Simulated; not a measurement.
# GaBO3 (R-3c): B_Ga, q = 0

Wanted: the geometry of B_Ga at charge 0 in GaBO3 (R-3c), and the states that it brings. We take a cell of 80 host atoms with 1 Ga taken out and 1 B put in.

Calculated with an electronic-structure code; plane-wave PAW DFT, PBEsol; relaxation and single points of a defect supercell.

Report form: the programs' logs are mostly left out.

## 1. The structure

The cell holds 80 atoms: 15 Ga, 17 B and 48 O. Cell: a = 10.832 Å, b = 10.832 Å, c = 10.832 Å, α = 50.1°, β = 50.1°, γ = 50.1°. It derives from GaBO3 (space group R-3c). Nearest the centre at fractional (0.500, 0.500, 0.500): B72 at 0.00 Å, O46 at 1.99 Å, O38 at 1.99 Å, O59 at 1.99 Å, O70 at 1.99 Å, O15 at 1.99 Å, O27 at 1.99 Å, B63 at 2.90 Å.

Coordinates:

The host's dielectric constants go in as inputs: (3.90, 3.90, 3.48) for the electrons alone, (10.39, 10.39, 11.08) with the ions, from a response run on this crystal (DFPT, PBEsol) at that run's own cell.

The cell's shortest repeat is 9.2 Å.

## 2. Relaxing the atoms, PBEsol

Random displacements of about 0.05 Å break the site symmetry at the start, so that the relaxation can reach a distorted minimum if there is one. Forces are taken at one point at (¼, ¼, ¼).

Contents of q0.relax/input.yaml:

```yaml
crystal:
  lattice:
    - [2.29245231, 1.32354796, 4.72492267]
    - [-2.29245231, 1.32354796, 4.72492267]
    - [0.0, -2.64709591, 4.72492267]
  atoms:
    - { symbol: Ga, position: [0.5, 0.5, 0.5] }
    - { symbol: Ga, position: [0.0, 0.0, 0.0] }
    - { symbol: B, position: [0.25, 0.25, 0.25] }
    - { symbol: B, position: [0.75, 0.75, 0.75] }
    - { symbol: O, position: [0.94892307, 0.55107693, 0.25] }
    - { symbol: O, position: [0.25, 0.94892307, 0.55107693] }
    - { symbol: O, position: [0.55107693, 0.25, 0.94892307] }
    - { symbol: O, position: [0.75, 0.05107693, 0.44892307] }
    - { symbol: O, position: [0.44892307, 0.75, 0.05107693] }
    - { symbol: O, position: [0.05107693, 0.44892307, 0.75] }
  supercell: [2, 2, 2]
  defects: [{ substitution: { at: 71, symbol: B } }]
basis:
  ecutwfc: 420
  xc_grid: 2
hamiltonian:
  xc: pbesol
kpoints:
  mp_grid: { grid: [1, 1, 1], shift: [0.25, 0.25, 0.25] }
scf:
  occupations: { method: fixed }
  max_iter: 80
output:
  forces: true
  charged_corrections: { epsilon: [3.9, 3.9, 3.48], static_epsilon: [10.39, 10.39, 11.08] }
relax:
  f_tol: 0.02
  max_steps: 80
  random_displacement: { amplitude: 0.05, seed: 8426 }
checkpoint:
  write: "../q0.relax.run"
  compress: false
  write_wavefunctions: true
  write_every: 100000
```

Launch:

```bash
$ dft run input.yaml --threads 4 --pin off --max-ram 7536MiB --backend cpu --events-out ev --progress --plain --runs-dir out
```

The job ended after 1.9 min (4 threads of Arm Neoverse V2, shared host; peak memory 1.7 GiB; 7.1 min of CPU time).

The steps of the relaxation:

```
step  energy less that of the first step (eV)  largest force component (eV/Å)
   1                                   0.0000                          4.4831
   2                                  -2.9179                          2.0585
   3                                  -4.0938                          0.8359
   4                                  -4.6587                          1.3798
   5                                  -5.0480                          0.9362
   6                                  -5.3759                          1.0005
   7                                  -5.4794                          0.7927
   8                                  -5.5658                          0.1334
   9                                  -5.5636                          0.1466
  10                                  -5.5703                          0.0242
  11                                  -5.5704                          0.0056
```

Relaxation step 9 was tried and not accepted.

The atoms that moved most (Å, from the sites as typed, ahead of the random displacement, the mean shift of all atoms taken out):

```
atom      dx      dy      dz  length
 B72   0.285   0.820   0.313   0.923
 O59  -0.178   0.183  -0.199   0.324
 O46  -0.129  -0.009   0.273   0.302
 O70   0.095  -0.059  -0.109   0.157
 O15   0.003  -0.030  -0.144   0.147
 O27  -0.058   0.007  -0.129   0.142
 O38  -0.017  -0.030   0.134   0.139
Ga61   0.036   0.085   0.095   0.133
```

The largest force component ends at 0.0056 eV/Å, within the tolerance of 0.02 eV/Å. The energy fell by 5.57 eV, counted from the randomly displaced start.

Neighbours of B72 at the end:

```
atom  distance (Å)
 O46         1.398
 O70         1.409
 O59         1.416
 B44         2.250
 B63         2.383
 O68         2.432
 B24         2.691
 O38         2.699
 O27         2.703
```

Among the atoms that came to bonding distance: O46–B72 1.40 Å (from 1.99); O59–B72 1.42 Å (from 1.99); O70–B72 1.41 Å (from 1.99).

## 3. Levels and charges at this geometry

Defect states can disperse in a cell of this size, so the energy is taken again at a 2×2×2 shifted mesh, on the relaxed structure. This run also reports how far each state near the gap is spread.

The sampling is now a 2×2×2 shifted mesh.

Contents of q0.point/input.yaml:

```yaml
crystal:
  checkpoint: "../q0.relax.run"
  host: checkpoint
basis:
  ecutwfc: 420
  xc_grid: 2
hamiltonian:
  xc: pbesol
kpoints:
  mp_grid: { grid: [2, 2, 2], shift: [0.5, 0.5, 0.5] }
scf:
  occupations: { method: fermi_dirac, width: 0.01 }
  max_iter: 80
output:
  forces: true
  eigenvalues: true
  charged_corrections:
    epsilon: [3.9, 3.9, 3.48]
    static_epsilon: [10.39, 10.39, 11.08]
    defect_position: [0.5, 0.5, 0.5]
  eigenstates: { localisation: true }
  populations: true
  band_densities: [{ bands: [v1, v1] }, { bands: [c1, c1] }]
  write_density: true
  write_potential: true
  volumetric_format: npy
checkpoint:
  read: "../q0.relax.run"
  write: "../q0.point.run"
  compress: false
  write_wavefunctions: false
  write_every: 100000
```

Run time: 76 s. Hardware: 4 threads; peak memory 4.4 GiB.

Under PBEsol at a 2×2×2 shifted mesh the largest force component on this structure is 0.09 eV/Å.

States next to the filling edge at the first k-point, on the run's own zero (eigenstates.tsv). The participation number counts the atoms that a state is spread over, of 80; bands count from 0.

```
spin  band  energy (eV)  occupation  participation  largest share on  share
both   261        7.343        2.00           20.4               O38   0.11
both   262        7.408        2.00           18.5               O76   0.13
both   263        7.442        2.00           17.2               O75   0.14
both   264        7.591        2.00           11.0               O15   0.22
both   265        7.631        2.00            6.3               O38   0.37
both   266        7.863        2.00            5.2               O27   0.32
both   267       11.570        0.00           57.6              Ga51   0.05
both   268       12.065        0.00           56.3              Ga41   0.06
both   269       12.761        0.00           14.2               B72   0.19
both   270       13.011        0.00           25.3              Ga41   0.16
both   271       13.106        0.00           48.6               Ga1   0.06
```

Under PBEsol at the first k-point of a 2×2×2 shifted mesh, the highest filled state is spread over 5 of 80 atoms, and the lowest empty one, 3.71 eV above it, is spread over 58 of 80 atoms.

Valence electrons by atom (Löwdin), nearest atoms first, with the excess over far atoms of the same element, which can also hold differences between inequivalent host sites (the log counts sites from 0):

```
atom  distance from the centre (Å)  electrons  excess
 B72                          0.92      2.311  -0.105
 O59                          1.75      6.361  -0.125
 O46                          1.79      6.346  -0.140
 O70                          1.85      6.351  -0.136
 O38                          2.10      6.503   0.017
 O15                          2.11      6.500   0.013
 O27                          2.12      6.505   0.018
 B24                          2.80      2.383  -0.032
```

Smooth density of the highest filled band in the ac plane at fractional y = 0.500, through the centre, with atoms of O and Ga and B within 0.45 Å of it.

Ten steps, logarithmic in the rise over the least value, from '_' (0.000 Å⁻³) to '@' (0.077 Å⁻³), each cell a mean:
```
--::..____________________________________________....__..::
--::::..________________________________________________..--
++++==::..______________________________________________..--
++####++..______________________________________________..--
==##@@%%::..____..::::....______..::..____________________..
..--**##%%##--____::==--==::______::::....______....::::____
______++@@@@++::____::--====::______..__..________..::::..__
______..==**++::________..::::..______________________....__
__________..::::::..________________________________________
__________::++**##++--..____________________________________
______......++##@@@@##==..__________________________________
______..::::::**%%@@@@##==..________________________________
________::--::::**%%@@%%**--________________________________
__________..::..::++**##++--..______________________________
__________________..--====--..______________________________
______________________......______....______________________
__........________....____________::--::..__________________
____....::..______::==--::..______..----::..________....____
__________..______..--==--::..________....__________..::::__
____________________..::::::..________________________::::..
____________________________________________....____________
____________________________________________..::::..________
..__________________________________________..::--::..__....
--..__________________________________________..::::......--
```
Columns run along a (10.8 Å), rows up along c (10.8 Å). Atoms in or near the plane, at fractional coordinates: O at (0.13, 0.28), O at (0.12, 0.77), Ga at (0.01, 0.99), O at (0.38, 0.23), Ga at (0.00, 0.50), O at (0.38, 0.73), O at (0.62, 0.29), O at (0.63, 0.78), Ga at (0.50, 0.00), O at (0.89, 0.21), B at (0.59, 0.41), O at (0.87, 0.73).

Smooth density of the lowest empty band in the ac plane at fractional y = 0.500, through the centre, with atoms of O and Ga and B within 0.45 Å of it.

Values in units of 1e-2 Å⁻³, 13 rows by 16 columns, each cell a mean:
```
-0.5  0.8  0.3  0.0  0.0  0.0  0.1  0.8  0.2  1.6  0.5  0.1  0.1  0.1  0.1  0.5
 0.2  0.3  0.3  0.1  0.0  0.0  0.0  0.1  0.4  0.9  0.7  0.3  0.1  0.1  0.1  0.1
 0.2  1.3  0.4  0.0  0.0  0.3  0.2  0.0  0.1  0.6  0.3  0.1  0.0  0.3  0.1  0.0
 0.0  0.1  0.2  0.0  0.0  0.1  0.4  0.1  0.0  0.2  0.4  0.1  0.0  0.4  0.8  0.1
 0.1  0.1  0.1  0.1  0.0  0.0  0.0  0.1  0.0  0.1  0.2  0.1  0.1  0.2  0.3  0.2
 0.4  0.1  0.0  0.0  0.0  0.0  0.1  0.3  0.3  0.1  0.1  0.1  0.1  0.2  0.8  0.5
-0.9  0.4  0.0  0.0  0.0  0.0  0.0  0.5  1.6  0.7  0.1  0.0  0.0  0.0  0.3  0.0
 0.5  0.5  0.2  0.0  0.1  0.1  0.0  0.1  0.7  1.0  0.9  0.3  0.1  0.1  0.1  0.2
 0.1  0.4  0.1  0.1  0.0  0.1  0.1  0.0  0.2  0.8  0.5  0.5  0.1  0.1  0.1  0.0
 0.0  0.5  0.2  0.0  0.0  0.1  0.5  0.1  0.1  1.2  1.7  0.2  0.0  0.3  0.4  0.1
 0.0  0.0  0.1  0.0  0.0  0.1  1.0  0.5  0.0  0.1  0.2  0.2  0.1  0.1  0.5  0.3
 0.2  0.1  0.1  0.1  0.0  0.1  0.4  0.4  0.2  0.1  0.1  0.1  0.1  0.2  0.7  0.6
-0.2  0.4  0.1  0.0  0.0  0.0  0.5 -0.2 -0.6  0.5  0.0  0.0  0.0  0.0  0.6  0.3
```
Columns run along a (10.8 Å), rows up along c (10.8 Å). Atoms in or near the plane, at fractional coordinates: O at (0.13, 0.28), O at (0.12, 0.77), Ga at (0.01, 0.99), O at (0.38, 0.23), Ga at (0.00, 0.50), O at (0.38, 0.73), O at (0.62, 0.29), O at (0.63, 0.78), Ga at (0.50, 0.00), O at (0.89, 0.21), B at (0.59, 0.41), O at (0.87, 0.73).

Electrostatic potential energy in the ac plane at fractional y = 0.500, through the centre, with atoms of O and Ga and B within 0.45 Å of it. With pseudopotentials it is smooth inside the atoms' cores, unlike the true potential.

Values in eV, 13 rows by 16 columns, each cell a mean:
```
-12 -10   8  12  13  13  11  -3 -12  -9   9  12  13  13  11  -4
  3  -2   8  12  10  10  13  12   6   1   9  12  10   9  12  12
  6 -25  -7  13  11 -13  -6  13   9 -23  -8  12  10 -13  -2  13
 13  -3 -22   7  14   1 -25  -1  14  -2 -22   5  13  -7 -29   1
 12  13   9   9  13  15  12  11  14  13   8   8  11  10   1   3
 -2  11  13  13  13  15  15  13  11  12  12  12  11  10  -4 -11
-12  -4  11  13  14  14  15  12  -1  -9   5  12  13  12   5 -11
 -5  -6   8  12  11  13  14  14   4 -27 -22   5  10  12  12   7
  7  -9   7  12  10   3  10  14   6 -25 -17   5   8   5  10  13
 11 -19 -24   9  12 -16 -24   8  12 -12 -29   3  11 -11 -21   7
 13  10  -3   6  12   8 -15  -4  13  11   4   7  12   8 -16  -9
  8  13  12  10  11  10   0  -3   7  13  12  11  12  10   2  -1
-10   4  13  13  13  11  -1 -13 -11   4  12  13  13  11   0 -13
```
Columns run along a (10.8 Å; values clipped at the 3rd and 97th percentile), rows up along c (10.8 Å). Atoms in or near the plane, at fractional coordinates: O at (0.13, 0.28), O at (0.12, 0.77), Ga at (0.01, 0.99), O at (0.38, 0.23), Ga at (0.00, 0.50), O at (0.38, 0.73), O at (0.62, 0.29), O at (0.63, 0.78), Ga at (0.50, 0.00), O at (0.89, 0.21), B at (0.59, 0.41), O at (0.87, 0.73).

## 4. A twin run

The first relaxation is repeated from another random start, with a change in its input.

Contents of q0.try0/input.yaml:

```yaml
crystal:
  lattice:
    - [2.29245231, 1.32354796, 4.72492267]
    - [-2.29245231, 1.32354796, 4.72492267]
    - [0.0, -2.64709591, 4.72492267]
  atoms:
    - { symbol: Ga, position: [0.5, 0.5, 0.5] }
    - { symbol: Ga, position: [0.0, 0.0, 0.0] }
    - { symbol: B, position: [0.25, 0.25, 0.25] }
    - { symbol: B, position: [0.75, 0.75, 0.75] }
    - { symbol: O, position: [0.94892307, 0.55107693, 0.25] }
    - { symbol: O, position: [0.25, 0.94892307, 0.55107693] }
    - { symbol: O, position: [0.55107693, 0.25, 0.94892307] }
    - { symbol: O, position: [0.75, 0.05107693, 0.44892307] }
    - { symbol: O, position: [0.44892307, 0.75, 0.05107693] }
    - { symbol: O, position: [0.05107693, 0.44892307, 0.75] }
  supercell: [2, 2, 2]
  defects: [{ substitution: { at: 71, symbol: B } }]
basis:
  ecutwfc: 420
  xc_grid: 2
hamiltonian:
  xc: pbesol
kpoints:
  mp_grid: { grid: [1, 1, 1], shift: [0.25, 0.25, 0.25] }
scf:
  occupations: { method: fixed }
  max_iter: 80
output:
  forces: true
  charged_corrections:
    epsilon: [3.9, 3.9, 3.48]
    static_epsilon: [10.39, 10.39, 11.08]
    defect_position: [0.5, 0.5, 0.5]
relax:
  f_tol: 0.02
  max_steps: 40
  random_displacement: { amplitude: 0.15, seed: 8525 }
```

It took 2.4 min on 4 threads; peak memory 1.7 GiB; 9.2 min of CPU time.

The change under test: another random start. Keys that steer the run, such as step limits, occupations and the start, can differ too, as the input shows.

Relaxation path:

```
step  energy less that of the first step (eV)  largest force component (eV/Å)
   1                                   0.0000                         14.0750
   2                                 -13.0579                          5.0019
   3                                 -19.4804                          1.6571
   4                                 -20.4351                          0.8740
   5                                 -20.7286                          1.0176
   6                                 -20.6871                          1.0790
   7                                 -20.8503                          0.2361
   8                                 -20.9156                          0.3903
   9                                 -21.0290                          0.9548
  10                                 -21.1067                          1.0819
  11                                 -21.3384                          0.5671
  12                                 -21.3905                          0.0998
  13                                 -21.3942                          0.0435
  14                                 -21.3951                          0.0092
```

Relaxation step 6 was tried and not accepted.

The atoms that moved most (Å, from the sites as typed, ahead of the random displacement, the mean shift of all atoms taken out):

```
atom      dx      dy      dz  length
 B72   0.568  -0.657   0.314   0.923
 O38   0.248   0.062  -0.198   0.323
 O15   0.057   0.116   0.274   0.303
 O59  -0.099  -0.052  -0.110   0.157
 O27  -0.027   0.012  -0.145   0.148
 O46   0.035   0.047  -0.129   0.142
 O70  -0.017   0.030   0.134   0.139
Ga51   0.056  -0.075   0.096   0.134
```

With the change (another random start) the relaxation ends 0.000 eV above the first, level with it.

From the caveats of place-levels on the PBEsol run of this state at a 2×2×2 shifted mesh, each cut to its opening words:

- charge 0: the far atoms show a dipole or second moment of the defect's charge, for which the correction takes or leaves out 0.321 eV: further moments aren't read, and [...]

The relaxation ends 267 meV an atom lower than the displaced start, with a largest force component of 0.0092 eV/Å.

## 5. What came out

| Property | Result |
| --- | --- |
| charge | 0 |
| total moment | none, the run has no spin polarisation |
| energy gained in the first finished relaxation of this state as set up | 5.57 eV, from the randomly displaced start |
| largest displacement from the ideal sites | 0.92 Å |
| neighbours of B72 | O 1.40, O 1.41, O 1.42, B 2.25, B 2.38, O 2.43 Å |
| move of B72 off its site | 0.92 Å |
| highest filled state at the first k-point | spread over 5 of 80 atoms |
| lowest empty state at the first k-point | 3.71 eV above it, spread over 58 of 80 atoms |

What this shows: At charge 0 the cell relaxes by 5.57 eV from its start (a figure that depends in part on that start) in its first finished relaxation; after the last one (PBEsol) atoms stand up to 0.92 Å from the ideal sites; at the first k-point the highest filled state is spread over 5 of 80 atoms and the lowest empty one lies 3.71 eV above it. place-levels (PBEsol) holds charge 0 at 0 μB, and puts (+1/0) at 0.64 eV and (0/−1) at 4.17 eV (with band filling) above the valence top, with a gap of 4.17 eV. The energy fell by 5.570 eV from the randomly displaced start; against the sites as typed, B72 ends farthest off, by 0.92 Å, once the mean shift is taken out. B72 ends 0.92 Å from where it was put, so the defect's name tells the start alone. With the change (another random start) the relaxation ends 0.000 eV above the first, level with it. Limits: PBEsol makes the gap too small and tends to spread out bound carriers.

[Logs are printed without paths, hosts, clocks, repeated set-up lines and the standing remarks that a program may print on its own settings, such as how far it seeks lower states.]

[Hosts, paths, dates, database ids (printed as entryN), source tags and the programs' standing remarks are cut or masked in the printed files.]

[A defect's name tells the site on which it was built; relaxed atoms can leave that site.]

[For some hosts the program warned that the k-mesh of the response run may be too coarse for force constants and the static dielectric constant; such warnings are not shown here.]
